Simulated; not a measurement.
Records of electronic-structure calculations.

```
MnV (Pm-3m): phonons and vibrational spectra
1.0
     2.83730    0.00000    0.00000
     0.00000    2.83730    0.00000
     0.00000    0.00000    2.83730
Mn V
1 1
Direct
  0.00000 0.00000 0.00000
  0.50000 0.50000 0.50000
# method: DFT PBEsol, scalar-relativistic, plane waves, PAW; PAW set soft_1
# program: unnamed code
# settings of one run: cutoff 420 eV, 16×16×16 k-mesh, 4×4×4 q-mesh, Methfessel-Paxton occupations, smearing width 0.2 eV, PAW set soft 1
# cost: 5 runs, 8.7 min in all on 4 threads of Arm Neoverse V1, shared host (the runs of this entry)
# notes: This run has no spin polarisation, although Mn and V can carry a moment. With no gap, or one that is small against the smearing, the frequencies hang on the k mesh and the smearing, most of all near Kohn anomalies. The phonon runs are without spin polarisation, although Mn and V often carries a moment. The PAW files were made for PBE and serve the other functionals too. These are harmonic frequencies at zero temperature: anharmonic shifts, linewidths and thermal expansion are left out.
# space group after relaxation (within 0.01 Å): Pm-3m
# volume per atom: 11.4 Å³
# electronic character: no gap on this mesh
# highest optical mode at the zone centre (no LO-TO term): 256 cm⁻¹
# lowest optical zone-centre mode: 256 cm⁻¹
# lowest mode on the q mesh (acoustic modes at Γ apart): 104 cm⁻¹
# highest frequency on the path or at a solved wavevector: 388 cm⁻¹
# zero-point energy per atom: 48.4 meV
# heat capacity at 300 K: 21.8 J/(mol atoms K)
# vibrational entropy at 300 K: 21.9 J/(mol atoms K)
# Debye temperature (second moment): 496 K
# imaginary modes on the 4×4×4 q mesh: none
```

[Logs are printed without paths, hosts, clocks, repeated set-up lines and the standing remarks that a program may print on its own settings, such as how far it seeks lower states.]

[Hosts, paths, dates, database ids (printed as entryN), source tags and the programs' standing remarks are cut or masked in the printed files.]
